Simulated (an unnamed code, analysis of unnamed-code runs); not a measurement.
# Charge state 0 of V_Li in Li2ZnCl4 (Fd-3m)

One charge state (0) of a vacancy in Li2ZnCl4 (Fd-3m), run in a cell of 56 host atoms with 1 Li taken out.

Method: plane-wave PAW DFT, PBEsol; relaxation and single points of a defect supercell, in the unnamed code.

Most raw output is cut from this account.

## (1) Set-up

The cell holds 55 atoms: 15 Li, 8 Zn and 32 Cl. Its edges and angles: a = 10.232 Å, b = 10.232 Å, c = 10.232 Å, α = 90.0°, β = 90.0°, γ = 90.0°. It derives from Li2ZnCl4 (space group Fd-3m). Nearest the centre at fractional (0.625, 0.625, 0.625): Cl25 at 2.52 Å, Cl50 at 2.52 Å, Cl47 at 2.52 Å, Cl55 at 2.52 Å, Cl39 at 2.52 Å, Cl43 at 2.52 Å, Li1 at 3.62 Å, Li14 at 3.62 Å.

Known beforehand: the electronic dielectric constant, 3.24, and the static one, 8.04, from a response run on this crystal (DFPT, PBEsol) at that run's own cell.

The cell's shortest repeat is 10.2 Å.

The total moment is held at 1 μB.

## (2) Relaxation, PBEsol

Each atom starts 0.05 Å or so off its site in a random direction: a symmetric start keeps its symmetry, and would miss off-centre moves and Jahn–Teller distortions. Forces are taken at the zone centre alone. The electron count is odd, so at least one spin is unpaired; this run locks the moment at 1 μB.

q0_M1.relax_smeared/input.yaml reads:

```yaml
crystal:
  lattice:
    - [10.23227833, 0.0, 0.0]
    - [0.0, 10.23227833, 0.0]
    - [0.0, 0.0, 10.23227833]
  atoms:
    - { symbol: Li, position: [0.375, 0.375, 0.625] }
    - { symbol: Li, position: [0.375, 0.875, 0.125] }
    - { symbol: Li, position: [0.875, 0.375, 0.125] }
    - { symbol: Li, position: [0.875, 0.875, 0.625] }
    - { symbol: Li, position: [0.375, 0.125, 0.875] }
    - { symbol: Li, position: [0.375, 0.625, 0.375] }
    - { symbol: Li, position: [0.875, 0.125, 0.375] }
    - { symbol: Li, position: [0.875, 0.625, 0.875] }
[... 44 atom lines left out ...]
    - { symbol: Cl, position: [0.12162796, 0.12162796, 0.37837204] }
    - { symbol: Cl, position: [0.12162796, 0.62162796, 0.87837204] }
    - { symbol: Cl, position: [0.62162796, 0.12162796, 0.87837204] }
    - { symbol: Cl, position: [0.62162796, 0.62162796, 0.37837204] }
  supercell: [1, 1, 1]
  defects: [{ vacancy: 11 }]
basis:
  ecutwfc: 420
  xc_grid: 2
hamiltonian:
  xc: pbesol
  pseudopotentials: { kind: paw, paw: { folder: soft_1 }, xc_functional: pbe }
kpoints:
  mp_grid: { grid: [1, 1, 1] }
magnetization:
  spin_polarized: true
  initial_magnetization: 1
  spin_locking: { lock_magnetization: hard }
scf:
  occupations: { method: fermi_dirac, width: 0.01 }
  max_iter: 80
output:
  forces: true
  charged_corrections: { epsilon: 3.24, static_epsilon: 8.04 }
relax:
  f_tol: 0.01
  max_steps: 80
  random_displacement: { amplitude: 0.05, seed: 4503 }
checkpoint:
  write: "../q0_M1.relax_smeared.run"
  compress: false
  write_wavefunctions: true
  write_every: 100000
```

Launch:

```
dft run input.yaml --threads 4 --pin off --max-ram 7536MiB --backend cpu --events-out ev --progress --plain --runs-dir out
```

Run time: 69 s. Hardware: 4 threads of Arm Neoverse V2, shared host; peak memory 1.7 GiB.

Step by step:

```csv
step,energy less that of the first step (eV),largest force component (eV/Å)
1,0.0000,0.5215
2,-0.2508,0.3584
3,-0.3616,0.0423
4,-0.3648,0.0046
5,-0.3648,0.0046
```

The atoms that moved most (Å, from the sites as typed, ahead of the random displacement, the mean shift of all atoms taken out):

```csv
atom,dx,dy,dz,length
Li8,-0.076,-0.060,-0.079,0.125
Li4,-0.077,-0.079,-0.060,0.125
Li14,0.058,0.077,0.078,0.124
Li1,0.078,0.076,0.058,0.124
Li6,0.079,0.060,0.074,0.123
Li15,-0.058,-0.078,-0.076,0.123
Cl55,0.035,0.035,-0.012,0.051
Cl25,-0.011,0.036,0.033,0.051
```

The largest force component ends at 0.0046 eV/Å, within the tolerance of 0.01 eV/Å. The energy fell by 0.36 eV, counted from the randomly displaced start.

Neighbours of the ideal centre at the end:

```csv
atom,distance (Å)
Cl50,2.531
Cl55,2.533
Cl39,2.534
Cl47,2.536
Cl25,2.536
Cl43,2.542
Li14,3.502
Li1,3.506
Li8,3.509
Li6,3.510
Li4,3.511
Li15,3.516
```

## (3) Single point on the relaxed structure

This run also reports how far each state near the gap is spread, and the spin density at the nuclei.

q0_M1.point/input.yaml reads:

```yaml
crystal:
  checkpoint: "../q0_M1.relax_smeared.run"
  host: checkpoint
basis:
  ecutwfc: 420
  xc_grid: 2
hamiltonian:
  xc: pbesol
  pseudopotentials: { kind: paw, paw: { folder: soft_1 }, xc_functional: pbe }
kpoints:
  mp_grid: { grid: [1, 1, 1] }
magnetization:
  spin_polarized: true
  initial_magnetization: 1
  spin_locking: { lock_magnetization: hard }
scf:
  occupations: { method: fermi_dirac, width: 0.01 }
  max_iter: 80
output:
  forces: true
  eigenvalues: true
  charged_corrections:
    epsilon: 3.24
    static_epsilon: 8.04
    defect_position: [0.625, 0.625, 0.625]
  eigenstates: { localisation: true }
  populations: true
  efg: {}
  band_densities: [{ bands: [v1, v1] }, { bands: [c1, c1] }]
  write_density: true
  write_potential: true
  volumetric_format: npy
  elf: true
checkpoint:
  read: "../q0_M1.relax_smeared.run"
  write: "../q0_M1.point.run"
  compress: false
  write_wavefunctions: false
  write_every: 100000
```

Run time: 15 s. Hardware: 4 threads; peak memory 1.6 GiB; 55 s of CPU time.

From eigenstates.tsv, first k-point; energies on the run's zero. The participation number counts the atoms that a state is spread over, of 55; bands count from 0.

```csv
spin,band,energy (eV),occupation,participation,largest share on,share
down,176,1.846,1.00,19.6,Cl31,0.12
down,177,1.871,1.00,15.7,Cl25,0.10
down,178,2.091,1.00,8.1,Cl50,0.19
down,179,2.091,1.00,8.1,Cl39,0.23
down,180,2.112,0.98,34.5,Cl43,0.05
down,181,2.112,0.98,34.5,Cl47,0.05
down,182,2.180,0.05,22.7,Cl25,0.08
down,183,6.318,0.00,36.5,Zn20,0.06
down,184,6.456,0.00,34.0,Zn16,0.06
down,185,7.985,0.00,15.6,Zn20,0.16
down,186,8.035,0.00,15.2,Zn16,0.16
up,177,1.835,1.00,15.8,Cl25,0.10
up,178,1.986,1.00,8.7,Cl43,0.21
up,179,1.987,1.00,8.7,Cl47,0.18
up,180,2.089,1.00,36.0,Cl43,0.04
up,181,2.090,1.00,36.0,Cl47,0.04
up,182,2.096,1.00,27.0,Cl50,0.07
up,183,6.311,0.00,36.4,Zn20,0.06
up,184,6.450,0.00,33.9,Zn16,0.06
up,185,7.978,0.00,15.5,Zn20,0.16
up,186,8.027,0.00,15.1,Zn16,0.16
up,187,8.082,0.00,16.6,Zn18,0.12
```

Under PBEsol at the zone centre alone, the highest filled state is spin down, spread over 34 of 55 atoms, and the lowest empty one, 0.07 eV above it, is spin down, spread over 23 of 55 atoms.

Valence electrons by atom (Löwdin), nearest atoms first, with the excess over far atoms of the same element, which can also hold differences between inequivalent host sites (the log counts sites from 0):

```csv
atom,distance from the centre (Å),electrons,excess
Cl50,2.53,7.548,-0.037
Cl55,2.53,7.548,-0.037
Cl39,2.53,7.549,-0.036
Cl47,2.54,7.548,-0.037
Cl25,2.54,7.547,-0.038
Cl43,2.54,7.547,-0.038
Li14,3.50,2.349,-0.001
Li1,3.51,2.350,-0.001
```

The largest moments in the atoms' spheres: Cl25 0.06, Cl43 0.06, Cl47 0.06, Cl50 0.06, Cl55 0.06, Cl39 0.06 μB.

Contact couplings A = (2/3) μ0 ge μB gN μN ρs / (2S h), for each element's most abundant magnetic isotope:

```csv
atom,isotope,distance from the centre (Å),contact spin density (e/Å³),A (MHz)
Zn18,67Zn,4.27,-0.0885,-3.7
Zn21,67Zn,4.27,-0.0885,-3.7
Zn22,67Zn,4.26,-0.0878,-3.6
Zn19,67Zn,4.27,-0.0877,-3.6
Zn17,67Zn,4.26,-0.0874,-3.6
Zn23,67Zn,4.26,-0.0874,-3.6
Cl43,35Cl,2.54,0.0449,2.9
Cl25,35Cl,2.54,0.0449,2.9
Cl47,35Cl,2.54,0.0441,2.9
Cl50,35Cl,2.53,0.0437,2.8
```

Spin density in the ac plane at fractional y = 0.625, through the centre, with atoms of Li and Cl within 0.45 Å of it.

Ten even steps from '0' (-0.03 × 1e-2 e/Å³) to '9' (4.11 × 1e-2 e/Å³), each cell a mean:
```
00001000000000000133100000000
00013200000000000278410000000
01102200000000001135310000000
01210000000000015851000000000
00110000000000013761000000000
00000000000000000110000000000
00000000000121000000000001210
00000000000574100000000102652
00000000253396100000001552772
00000000387122100000002693121
00000000144100000000000242000
00000000000000000000000000000
00000000000000000133100000000
00001200000000000289410000000
00101210000000001235300000000
01320000000000015851000000000
00120000000000013651000000000
00000000000000000110000000000
00000000000100000000000000000
00000000000220000000000001220
00000000010110000000000000220
00000000123100000000000121000
00000000011000000000000021000
00000000000000000000000000000
```
Columns run along a (10.2 Å), rows up along c (10.2 Å). Atoms in or near the plane, at fractional coordinates: Li at (0.38, 0.38), Li at (0.87, 0.87), Li at (0.12, 0.13), Cl at (0.38, 0.63), Cl at (0.88, 0.12), Cl at (0.37, 0.13), Cl at (0.87, 0.63), Cl at (0.13, 0.37), Cl at (0.62, 0.87), Cl at (0.12, 0.88), Cl at (0.62, 0.38).

Electrostatic potential energy in the ac plane at fractional y = 0.625, through the centre, with atoms of Li and Cl within 0.45 Å of it. With pseudopotentials it is smooth inside the atoms' cores, unlike the true potential.

Ten even steps from '0' (-37 eV) to '9' (10 eV), each cell a mean:
```
99877899999999988878999988899
97211589999999986213799866789
84000279999999983000488731378
86100389999999983000588731378
98645789999999997435899876789
99999999999999999999999988999
99999999887789999999999987899
99999999851137999999999721269
99999999720005999999998400038
99999999830016999999999500048
99999999974468999999999854578
89999999998899999999999998899
98887899998889999778999999999
98421489975458985212799999999
96100168862037883000489999999
97200169874358984000589999999
98643689988789998545899999999
99988999999999999999999999999
99888899986689999999999888899
98755789831137999999999732268
88411588610016999999998500027
98522689720027999999999500027
99877899975578999999999853368
99988999999999899999999988899
```
Columns run along a (10.2 Å; values clipped at the 3rd and 97th percentile), rows up along c (10.2 Å). Atoms in or near the plane, at fractional coordinates: Li at (0.38, 0.38), Li at (0.87, 0.87), Li at (0.12, 0.13), Cl at (0.38, 0.63), Cl at (0.88, 0.12), Cl at (0.37, 0.13), Cl at (0.87, 0.63), Cl at (0.13, 0.37), Cl at (0.62, 0.87), Cl at (0.12, 0.88), Cl at (0.62, 0.38).

ELF in the ac plane at fractional y = 0.625, through the centre, with atoms of Li and Cl within 0.45 Å of it. It is the smooth field of the valence electrons, not physical close to the nuclei.

Values in units of 1e-1, 13 rows by 16 columns, each cell a mean:
```
5.5 8.3 8.5 6.6 1.1 0.7 0.9 1.1 4.1 7.6 8.1 6.7 1.5 1.3 1.6 1.0
8.4 6.6 5.8 7.9 2.6 0.2 0.1 1.5 7.3 6.7 5.6 8.6 3.1 5.9 6.6 1.9
5.6 8.0 7.8 5.0 1.3 1.1 1.2 0.6 5.2 8.5 8.4 6.7 1.4 1.4 1.7 0.9
0.9 1.9 2.0 1.2 3.0 6.6 7.6 5.3 1.0 2.6 3.0 0.9 3.6 7.7 8.2 5.2
3.1 0.2 0.2 1.6 7.0 7.0 5.9 8.6 3.8 0.1 0.1 1.7 7.9 7.2 5.9 8.1
2.0 0.6 0.4 0.8 6.1 8.3 8.1 7.7 2.0 0.3 0.5 0.9 6.8 8.3 7.6 6.7
1.7 4.6 5.9 3.5 1.3 4.1 4.4 2.0 2.1 6.1 7.0 3.7 1.2 3.9 4.1 1.9
5.7 7.7 6.9 8.5 3.5 2.6 5.7 1.1 7.5 7.7 7.0 8.1 2.6 0.2 0.3 1.0
6.6 7.9 6.6 8.4 3.4 1.8 4.1 1.1 7.6 7.8 6.8 7.5 2.4 0.3 0.1 0.9
2.1 6.4 7.0 3.8 1.5 4.7 5.4 2.4 2.1 5.6 5.8 2.9 1.3 2.9 3.9 1.7
2.3 1.6 2.6 1.0 6.9 8.1 7.9 7.6 1.8 0.4 0.6 1.0 4.8 7.9 8.0 7.8
3.5 4.3 6.6 1.5 8.2 7.2 6.2 7.7 2.4 0.3 0.1 1.2 7.1 7.2 5.6 8.5
1.3 2.5 2.9 1.2 3.6 6.9 6.8 3.6 1.3 2.2 2.6 0.9 3.7 8.1 8.3 5.5
```
Columns run along a (10.2 Å), rows up along c (10.2 Å). Atoms in or near the plane, at fractional coordinates: Li at (0.38, 0.38), Li at (0.87, 0.87), Li at (0.12, 0.13), Cl at (0.38, 0.63), Cl at (0.88, 0.12), Cl at (0.37, 0.13), Cl at (0.87, 0.63), Cl at (0.13, 0.37), Cl at (0.62, 0.87), Cl at (0.12, 0.88), Cl at (0.62, 0.38).

## (4) A twin run

The first relaxation is repeated from another random start, with a change in its input.

q0_M1.try0/input.yaml reads:

```yaml
crystal:
  lattice:
    - [10.23227833, 0.0, 0.0]
    - [0.0, 10.23227833, 0.0]
    - [0.0, 0.0, 10.23227833]
  atoms:
    - { symbol: Li, position: [0.375, 0.375, 0.625] }
    - { symbol: Li, position: [0.375, 0.875, 0.125] }
    - { symbol: Li, position: [0.875, 0.375, 0.125] }
[... 1 atom line left out ...]
    - { symbol: Li, position: [0.375, 0.125, 0.875] }
[... 1 atom line left out ...]
    - { symbol: Li, position: [0.875, 0.125, 0.375] }
[... 1 atom line left out ...]
    - { symbol: Li, position: [0.125, 0.125, 0.625] }
[... 5 atom lines left out ...]
    - { symbol: Li, position: [0.625, 0.375, 0.375] }
    - { symbol: Li, position: [0.625, 0.875, 0.875] }
[... 9 atom lines left out ...]
    - { symbol: Cl, position: [0.37837204, 0.62162796, 0.62162796] }
[... 13 atom lines left out ...]
    - { symbol: Cl, position: [0.87162796, 0.62837204, 0.62837204] }
[... 3 atom lines left out ...]
    - { symbol: Cl, position: [0.62837204, 0.87162796, 0.62837204] }
[... 3 atom lines left out ...]
    - { symbol: Cl, position: [0.62837204, 0.62837204, 0.87162796] }
[... 2 atom lines left out ...]
    - { symbol: Cl, position: [0.62162796, 0.37837204, 0.62162796] }
[... 4 atom lines left out ...]
    - { symbol: Cl, position: [0.62162796, 0.62162796, 0.37837204] }
  supercell: [1, 1, 1]
  defects: [{ vacancy: 11 }]
basis:
  ecutwfc: 420
  xc_grid: 2
hamiltonian:
  xc: pbesol
  pseudopotentials: { kind: paw, paw: { folder: soft_1 }, xc_functional: pbe }
kpoints:
  mp_grid: { grid: [1, 1, 1] }
magnetization:
  spin_polarized: true
  initial_magnetization: 3
  spin_locking: { lock_magnetization: hard }
scf:
  occupations: { method: fermi_dirac, width: 0.01 }
  max_iter: 80
output:
  forces: true
  charged_corrections:
    epsilon: 3.24
    static_epsilon: 8.04
    defect_position: [0.625, 0.625, 0.625]
relax:
  f_tol: 0.01
  max_steps: 40
  random_displacement: { amplitude: 0.05, seed: 4602 }
```

It took 93 s on 4 threads; peak memory 1.6 GiB.

The change under test: higher spin. Keys that steer the run, such as step limits, occupations and the start, can differ too, as the input shows.

Relaxation path:

```csv
step,energy less that of the first step (eV),largest force component (eV/Å)
1,0.0000,0.7800
2,-0.2362,0.4426
3,-0.3331,0.0421
4,-0.3377,0.0166
5,-0.3375,0.0113
6,-0.3380,0.0176
7,-0.3385,0.0032
```

Relaxation step 5 was tried and not accepted.

The atoms that moved most (Å, from the sites as typed, ahead of the random displacement, the mean shift of all atoms taken out):

```csv
atom,dx,dy,dz,length
Li8,-0.076,-0.037,-0.075,0.113
Li4,-0.076,-0.075,-0.037,0.113
Li15,-0.036,-0.075,-0.075,0.112
Li14,0.055,0.060,0.060,0.101
Li6,0.060,0.055,0.060,0.101
Li1,0.060,0.059,0.054,0.100
Cl31,-0.046,-0.046,-0.046,0.080
Cl32,0.030,0.030,0.030,0.052
```

With the change (higher spin) the relaxation ends 4.127 eV above the first.

From the caveats of place-levels on the PBEsol run of this state at the zone centre alone, each cut to its opening words:

- charge 0 (1 μB): its only k-point is the zone centre, where a defect's energies can be off by tenths of an eV or more
- charge 0 (1 μB): flagged: stability check not made

The relaxation ends 6.2 meV an atom lower than the displaced start, with a largest force component of 0.0032 eV/Å.

## (5) What came out

```json
{
 "charge": "0",
 "total moment": "1.00 μB, locked in the input",
 "energy gained in the first finished relaxation of this state as set up": "0.36 eV, from the randomly displaced start",
 "largest displacement from the ideal sites": "0.12 Å",
 "atoms nearest to the centre": "Cl 2.53, Cl 2.53, Cl 2.53, Cl 2.54, Cl 2.54, Cl 2.54 Å",
 "highest filled state at the first k-point": "spin down, spread over 34 of 55 atoms",
 "lowest empty state at the first k-point": "0.07 eV above it, spin down, spread over 23 of 55 atoms",
 "largest moment in an atom's sphere": "0.06 μB on Cl25; 5 others come within a tenth of that"
}
```

In words: At charge 0 the cell relaxes by 0.36 eV from its start (a figure that depends in part on that start) in its first finished relaxation; after the last one (PBEsol) atoms stand up to 0.12 Å from the ideal sites; at the first k-point the highest filled state is spread over 34 of 55 atoms and the lowest empty one lies 0.07 eV above it. place-levels (PBEsol) holds charge 0 at 1 μB, and puts (0/−1) at 0.37 eV above the valence top, with a gap of 4.19 eV. The energy fell by 0.365 eV from the randomly displaced start; against the sites as typed, Li8 ends farthest off, by 0.12 Å, once the mean shift is taken out. Under PBEsol the spin or a carrier reads as spread out; as far as it is, those hyperfine couplings shrink as the cell grows and aren't those of a centre alone. With the change (higher spin) the relaxation ends 4.127 eV above the first. Keep in mind: sampling at the zone centre alone can move energies of charged and open-shell states by tenths of an eV or more in cells of this size; PBEsol makes the gap too small and tends to spread out bound carriers.

[Logs are printed without paths, hosts, clocks, repeated set-up lines and the standing remarks that a program may print on its own settings, such as how far it seeks lower states.]

[Hosts, paths, dates, database ids (printed as entryN), source tags and the programs' standing remarks are cut or masked in the printed files.]

[A defect's name tells the site on which it was built; relaxed atoms can leave that site.]

[For some hosts the program warned that the k-mesh of the response run may be too coarse for force constants and the static dielectric constant; such warnings are not shown here.]
